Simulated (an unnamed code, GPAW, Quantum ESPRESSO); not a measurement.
# Angle-resolved view of monolayer H-TaSe2, part 4 of 10

Wanted: the bands by layer, the work function or ionisation potential, and valence spectra of monolayer H-TaSe2. The plain 1×1 cell leaves out the charge-density wave that the real sheet forms. Spin–orbit coupling is left out of the bands unless a step names it.

From the literature, measured:
- Band energy, upper non-dispersive band, below Fermi level: 0.3 eV (ARPES; MBE-grown monolayer on bilayer graphene; 10 K; Weak non-dispersive state, seen in the graphene K-point spectrum and overlapping graphene pi bands; charge density wave phase). “Controlling structure and interfacial interaction of monolayer TaSe2 on bilayer graphene”, 2024, pmc:11018566.
- Band energy, first non-dispersive CDW state, below Fermi level: 0.3 eV (ARPES; MBE monolayer on bilayer graphene; Weak non-dispersive feature seen near graphene K point, overlapping graphene pi bands; charge-density-wave phase on a substrate.). “Controlling structure and interfacial interaction of monolayer TaSe2 on bilayer graphene”, 2024, arxiv:2407.19207.

unnamed code, Quantum ESPRESSO 7.5 and GPAW 26.7.0; DFT, LDA, plane-wave PAW, default files, scalar-relativistic (the session's first sound run).

So far, work function, upper face (eV): step 3 (relaxing the atoms) 5.52.

## (4) Bands by layer (continued)

Maxima picked by a test of local sharpness, so broad peaks and shoulders can be missing; peaks within 0.45 eV of a curve's cut are left out. Valence peaks, by row:

```
photon energy (eV)  binding energy (eV)  height (% of the maximum within 13 eV)  main shell  its share (%)
              21.2                 4.65                                   47.21       Ta 5d          55.38
              21.2                 3.65                                   59.53       Ta 5d             54
              21.2                  2.7                                   66.67       Ta 5d          54.67
              21.2                  1.4                                     100       Se 4p          51.51
              21.2                 0.85                                   46.29       Se 4p          61.14
              21.2                  0.1                                   83.46       Ta 5d          86.74
              40.8                 12.4                                   17.06       Ta 5d          67.29
              40.8                 4.65                                    44.7       Ta 5d          76.45
              40.8                 3.65                                   55.83       Ta 5d           75.2
              40.8                  2.7                                    62.4       Ta 5d          76.27
              40.8                  1.4                                   88.44       Ta 5d          71.34
              40.8                 0.85                                   37.21       Ta 5d          62.86
              40.8                  0.1                                     100       Ta 5d          94.48
              1487                 12.5                                   48.39       Se 4s          84.53
              1487                 4.65                                    47.2       Se 4p          53.19
              1487                 3.65                                   61.13       Se 4p          53.36
              1487                  2.7                                   64.41       Se 4p          55.98
              1487                  1.4                                     100       Se 4p          61.62
              1487                 0.85                                   47.74       Se 4p          70.92
              1487                  0.1                                   67.66       Ta 5d          78.87
              8048                 12.5                                     100       Se 4s          91.82
              8048                  4.7                                    47.6       Se 4p          44.93
              8048                 3.65                                    62.8       Se 4p          44.68
              8048                  2.7                                    60.8       Se 4p          51.01
              8048                  1.4                                   94.27       Se 4p          56.22
              8048                 0.85                                   43.63       Se 4p          66.73
              8048                  0.1                                   66.42       Ta 5d          78.45
```

From the Fermi level. The planar mean, electrostatic potential by z:

```
z (Å)  planar mean, electrostatic potential (eV)
  0.0                                       5.62
  0.5                                       5.62
  1.0                                       5.62
  1.5                                       5.62
  2.0                                       5.62
  2.5                                       5.62
  3.0                                       5.62
  3.5                                       5.62
  4.0                                       5.62
  4.5                                       5.62
  5.0                                       5.61
  5.5                                       5.54
  6.0                                       5.23
  6.5                                       3.81
  7.0                                      -1.51
  7.5                                      -3.87
  8.0                                      -4.80
  8.5                                      -6.18
  9.0                                      -13.2
  9.5                                      -13.9
 10.0                                      -6.60
 10.5                                      -4.92
 11.0                                      -3.98
 11.5                                      -2.08
 12.0                                       3.40
 12.5                                       5.15
 13.0                                       5.52
 13.5                                       5.60
 14.0                                       5.62
 14.5                                       5.62
 15.0                                       5.62
 15.5                                       5.62
 16.0                                       5.62
 16.5                                       5.62
 17.0                                       5.62
 17.5                                       5.62
 18.0                                       5.62
```

Shapes are the site's partial DOS without matrix elements, which overweights lines from ligand s bands. The intensity by emission energy less the core level's binding energy, zero at the Fermi level; read off at these points; values in % of the unpolarised maximum:

```
emission energy less the core level's binding energy (eV)  Se K-beta valence  Se K-beta valence, E along x  Se K-beta valence, E along y  Se K-beta valence, E along z  Se L3-N1  Ta L-beta5
                                                   -16.00               2.08                          2.04                          2.04                          2.14      10.7        9.20
                                                   -15.50               2.33                          2.29                          2.29                          2.40      14.6        10.4
                                                   -15.00               2.64                          2.59                          2.59                          2.73      21.0        11.8
                                                   -14.50               3.02                          2.96                          2.96                          3.12      31.3        13.4
                                                   -14.00               3.45                          3.39                          3.39                          3.56      46.5        15.1
                                                   -13.50               3.91                          3.85                          3.85                          4.01      66.8        16.8
                                                   -13.00               4.32                          4.27                          4.27                          4.41      89.7        18.3
                                                   -12.50               4.62                          4.58                          4.58                          4.69      99.6        19.5
                                                   -12.00               4.83                          4.80                          4.80                          4.88      81.9        20.2
                                                   -11.50               5.04                          5.03                          5.03                          5.07      53.6        20.5
                                                   -11.00               5.38                          5.38                          5.38                          5.37      33.5        20.7
                                                   -10.50               5.90                          5.91                          5.91                          5.85      21.9        21.0
                                                   -10.00               6.63                          6.67                          6.67                          6.53      15.2        21.7
                                                    -9.50               7.63                          7.70                          7.70                          7.45      11.2        22.8
                                                    -9.00               8.97                          9.09                          9.09                          8.70      8.59        24.6
                                                    -8.50               10.8                          11.0                          11.0                          10.4      6.87        27.2
                                                    -8.00               13.3                          13.6                          13.6                          12.6      5.71        30.6
                                                    -7.50               16.8                          17.3                          17.3                          15.8      4.96        35.0
                                                    -7.00               21.9                          22.7                          22.7                          20.4      4.57        40.6
                                                    -6.50               29.3                          30.5                          30.5                          26.9      4.61        47.4
                                                    -6.00               39.6                          41.3                          41.3                          36.2      5.34        55.2
                                                    -5.50               52.2                          54.2                          54.2                          48.2      6.73        63.8
                                                    -5.00               65.0                          66.6                          66.6                          61.7      7.97        72.4
                                                    -4.50               76.0                          76.2                          76.2                          75.6      8.93        80.5
                                                    -4.00               84.5                          82.7                          82.7                          88.1      10.2        87.6
                                                    -3.50               90.6                          88.1                          88.1                          95.5      9.57        93.4
                                                    -3.00               95.0                          93.4                          93.4                          98.1      7.18        97.5
                                                    -2.50               98.3                          96.5                          96.5                           102      5.63        99.7
                                                    -2.38               98.9                          96.7                          96.7                           103      5.42        99.9
                                                    -2.00              100.0                          95.7                          95.7                           108      5.29        99.7
                                                    -1.58               98.6                          92.1                          92.1                           111      5.64        97.7
                                                    -1.50               97.7                          91.0                          91.0                           111      5.59        97.1
                                                    -1.00               86.8                          79.9                          79.9                          99.9      4.23        92.1
                                                    -0.50               68.9                          63.4                          63.4                          79.0      2.93        84.7
                                                     0.00               50.6                          46.6                          46.6                          57.5      2.25        75.6
                                                     0.50               36.1                          33.3                          33.3                          40.6      1.56        65.4
                                                     1.00               26.0                          24.1                          24.1                          29.1      1.19        55.4
```

Sums over each group's atoms; left-over states aren't shared out by site. Site centres, by row:

```
  group  element  shell  occupied states  centre of occupied part (eV)  centre up to the window's top (eV)
layer 1       Se     4s            1.796                        -11.83                              -10.76
layer 1       Se     4p            4.259                          -2.9                              -1.283
layer 2       Ta     6s           0.6117                        -8.292                              -2.672
layer 2       Ta     5d            3.932                        -3.389                              0.5399
layer 3       Se     4s            1.796                        -11.83                              -10.76
layer 3       Se     4p            4.259                          -2.9                              -1.283
```

Shapes are the site's partial DOS without matrix elements, which overweights lines from ligand s bands. Emission peaks, by row:

```
                        line  energy (eV)  height (%)
           Se K-beta valence        -1.95         100
Se K-beta valence, E along x        -2.35       96.69
Se K-beta valence, E along y        -2.35       96.69
Se K-beta valence, E along z         -1.6       111.1
                    Se L3-N1       -12.55         100
                    Se L3-N1        -3.85       10.37
                  Ta L-beta5        -2.25         100
```

The spectra weight each projected shell by its atomic cross section (Dirac–Hartree–Slater) and angular factor, for unpolarised light with the analyser at 45° from the beam. Broadening, on top of any smearing of the DOS itself: a Gaussian of 0.1 eV and a Lorentzian of 0.05 eV plus 0.08 times the binding energy (full widths), Fermi edge at 300 K. Each atom is damped by exp[−depth/(λ cos θ)], θ = 60° from the normal, λ from the universal curve. The files freeze Ta 4f, so the spectra stop above those lines. Curves are cut 10 eV under the photon energy, above any shell that the free atom's threshold puts out of reach, or at the lower edge of the window: 11.2 eV at 21.2 eV, 16.1 eV at 40.8 eV, 16.1 eV at 1486.7 eV and 16.1 eV at 8047.8 eV. A star in tables and legends marks shells that hold the states left over by the projection (1.1 % of the filled ones), a stand-in for orbitals that the files don't project on. Dipole terms alone, which is rough above 3 keV; no background, satellites or final-state effects.

Share of each shell in the spectrum's area (%), by photon energy:

```
shell  21.2 eV  40.8 eV  1486.7 eV  8047.8 eV
Se 4s      0.0      4.0       24.7       43.6
Se 4p     44.1     20.4       40.3       27.3
Ta 6s      0.0      0.1        0.9        2.5
Ta 5d     55.7     75.4       34.0       26.2
```

Regions along c: top from 10.4 to 14.9 Å, middle from 8.7 to 9.9 Å, bottom from 3.6 to 8.0 Å.

States with weight above 0.08 nearest the zero at K of the zone, within the window kept, -5.8 to 4.8 eV (levels that the program groups as degenerate share a row):

```
E (eV)  weight, total  weight, top  weight, middle  weight, bottom  spin
 -3.28           1.00         0.25            0.34            0.24  down
 -3.28           1.00         0.25            0.34            0.24    up
 -2.78           1.00         0.41            0.04            0.39  down
 -2.78           1.00         0.41            0.04            0.39    up
 -1.75           1.00         0.29            0.17            0.28  down
 -1.75           1.00         0.29            0.17            0.28    up
  0.74           1.00         0.11            0.65            0.10  down
  0.74           1.00         0.11            0.65            0.10    up
  2.43           1.00         0.04            0.63            0.04  down
  2.43           1.00         0.04            0.63            0.04    up
```

States with weight above 0.08 nearest the zero at Γ of the zone, within the window kept, -5.8 to 4.8 eV (levels that the program groups as degenerate share a row):

```
E (eV)  weight, total  weight, top  weight, middle  weight, bottom  spin
 -1.85           2.00         0.29            0.98            0.26  down
 -1.85           2.00         0.29            0.98            0.26    up
 -1.69           1.00         0.33            0.07            0.32  down
 -1.69           1.00         0.33            0.07            0.32    up
 -0.69           2.00         0.47            0.44            0.43  down
 -0.69           2.00         0.47            0.44            0.43    up
  0.60           1.00         0.21            0.28            0.20  down
  0.60           1.00         0.21            0.28            0.20    up
  3.52           2.00         0.48            0.52            0.45    up
  3.52           2.00         0.48            0.52            0.45  down
```

States with weight above 0.08 nearest the zero at M of the zone, within the window kept, -5.8 to 4.8 eV (levels that the program groups as degenerate share a row):

```
E (eV)  weight, total  weight, top  weight, middle  weight, bottom  spin
 -2.48           1.00         0.25            0.19            0.23  down
 -2.48           1.00         0.25            0.19            0.23    up
 -1.57           1.00         0.32            0.13            0.31  down
 -1.57           1.00         0.32            0.13            0.31    up
 -0.68           1.00         0.36            0.09            0.33  down
 -0.68           1.00         0.36            0.09            0.33    up
 -0.35           1.00         0.16            0.44            0.14  down
 -0.35           1.00         0.16            0.44            0.14    up
  3.51           1.00         0.03            0.82            0.03  down
  3.51           1.00         0.03            0.82            0.03    up
```

The largest force component on a free atom is 0.100 eV/Å. The relaxation held a dispersion term that this run leaves out, so the two needn't agree; the term doesn't enter the levels. The work function differs by 0.10 eV from that of the relaxation's coarser mesh, a measure of the mesh error. The starting moments died away, so the state found is non-magnetic. At the Fermi level the DOS is 2.64 states/eV a cell, and on the broadened curves Ta 5d holds 69 % of the total there.

Run time: 9.6 s on 8 threads of AMD EPYC 7B13 (Zen 3), shared host (unnamed code, SCF, states at listed k-points, fields at the nuclei and DOS, LDA, spin-polarised, TaSe2, 3 atoms, k-mesh 12×12×1, cutoff 420 eV).

[end of part 4 of 10]

[Logs are printed without paths, hosts, clocks, repeated set-up lines and the standing remarks that a program may print on its own settings, such as how far it seeks lower states.]

[Hosts, paths, dates, database ids (printed as entryN), source tags and the programs' standing remarks are cut or masked in the printed files.]

[Maps of the electrostatic potential energy from the unnamed code leave out the sawtooth potential of an applied field or a dipole correction, so their vacuum need not be flat; work functions include it.]
